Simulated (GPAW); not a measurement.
# Calculated records

**Dielectric function and optical constants of CdF2**

It takes space group Fm-3m (No. 225, cubic). Conventional cell: a = 5.388 Å, b = 5.388 Å, c = 5.388 Å, α = 90.00°, β = 90.00°, γ = 90.00°. Nearest to Cd lie 8 F at 2.33 Å. Nearest to F lie 4 Cd at 2.33 Å. Farther neighbours and most contacts between anions are not listed.

```
method                                                                                           : DFT, PBE, plane-wave PAW (GPAW data sets), scalar-relativistic, RPA, optical limit (and 2 further levels or steps)
program                                                                                          : GPAW 26.7.0
settings of one run                                                                              : response mesh 16×16×16, line width 0.15 eV, local field cutoff 50 eV, cutoff 500 eV, RPA kernel
cost                                                                                             : 3 runs, 1.9 min in all on 1 thread of Arm Neoverse V2, shared host (the runs of this entry)
notes                                                                                            : In this version of GPAW the matrix elements of the optical limit are incomplete, which can lower ε − 1 by up to a tenth where first-row anions or d states rule, and shift it by more in d metals. Excitons and phonon-assisted transitions are missing; PBE gaps are as a rule too small, which pulls the onset down and ε∞ up. Distinct maxima of Im ε, read by a parabola through the highest points, lie at 6.64 eV (1.4), 10.28 eV (2.6), 12.41 eV (2.2) and 13.75 eV (2.4).
electronic dielectric constant ε∞, mean over x, y and z (by symmetry where fewer were run) (RPA) : 2.63
main peak of Im epsilon, first axis                                                              : 10.3 eV
```

At this level (PBE, RPA) CdF2 has ε∞ = 2.63 and n = 1.63 at 1550 nm, and Im ε peaks at 10.3 eV. On the mesh the gap is 3.07 eV and the least direct gap 3.53 eV, so on this mesh the band edges lie at different points.

[Machine, clock and banner lines and Python warnings are left out of the logs.]

[Logs are printed without paths, hosts, clocks, repeated set-up lines and the standing remarks that a program may print on its own settings, such as how far it seeks lower states.]

[Hosts, paths, dates, database ids (printed as entryN), source tags and the programs' standing remarks are cut or masked in the printed files.]
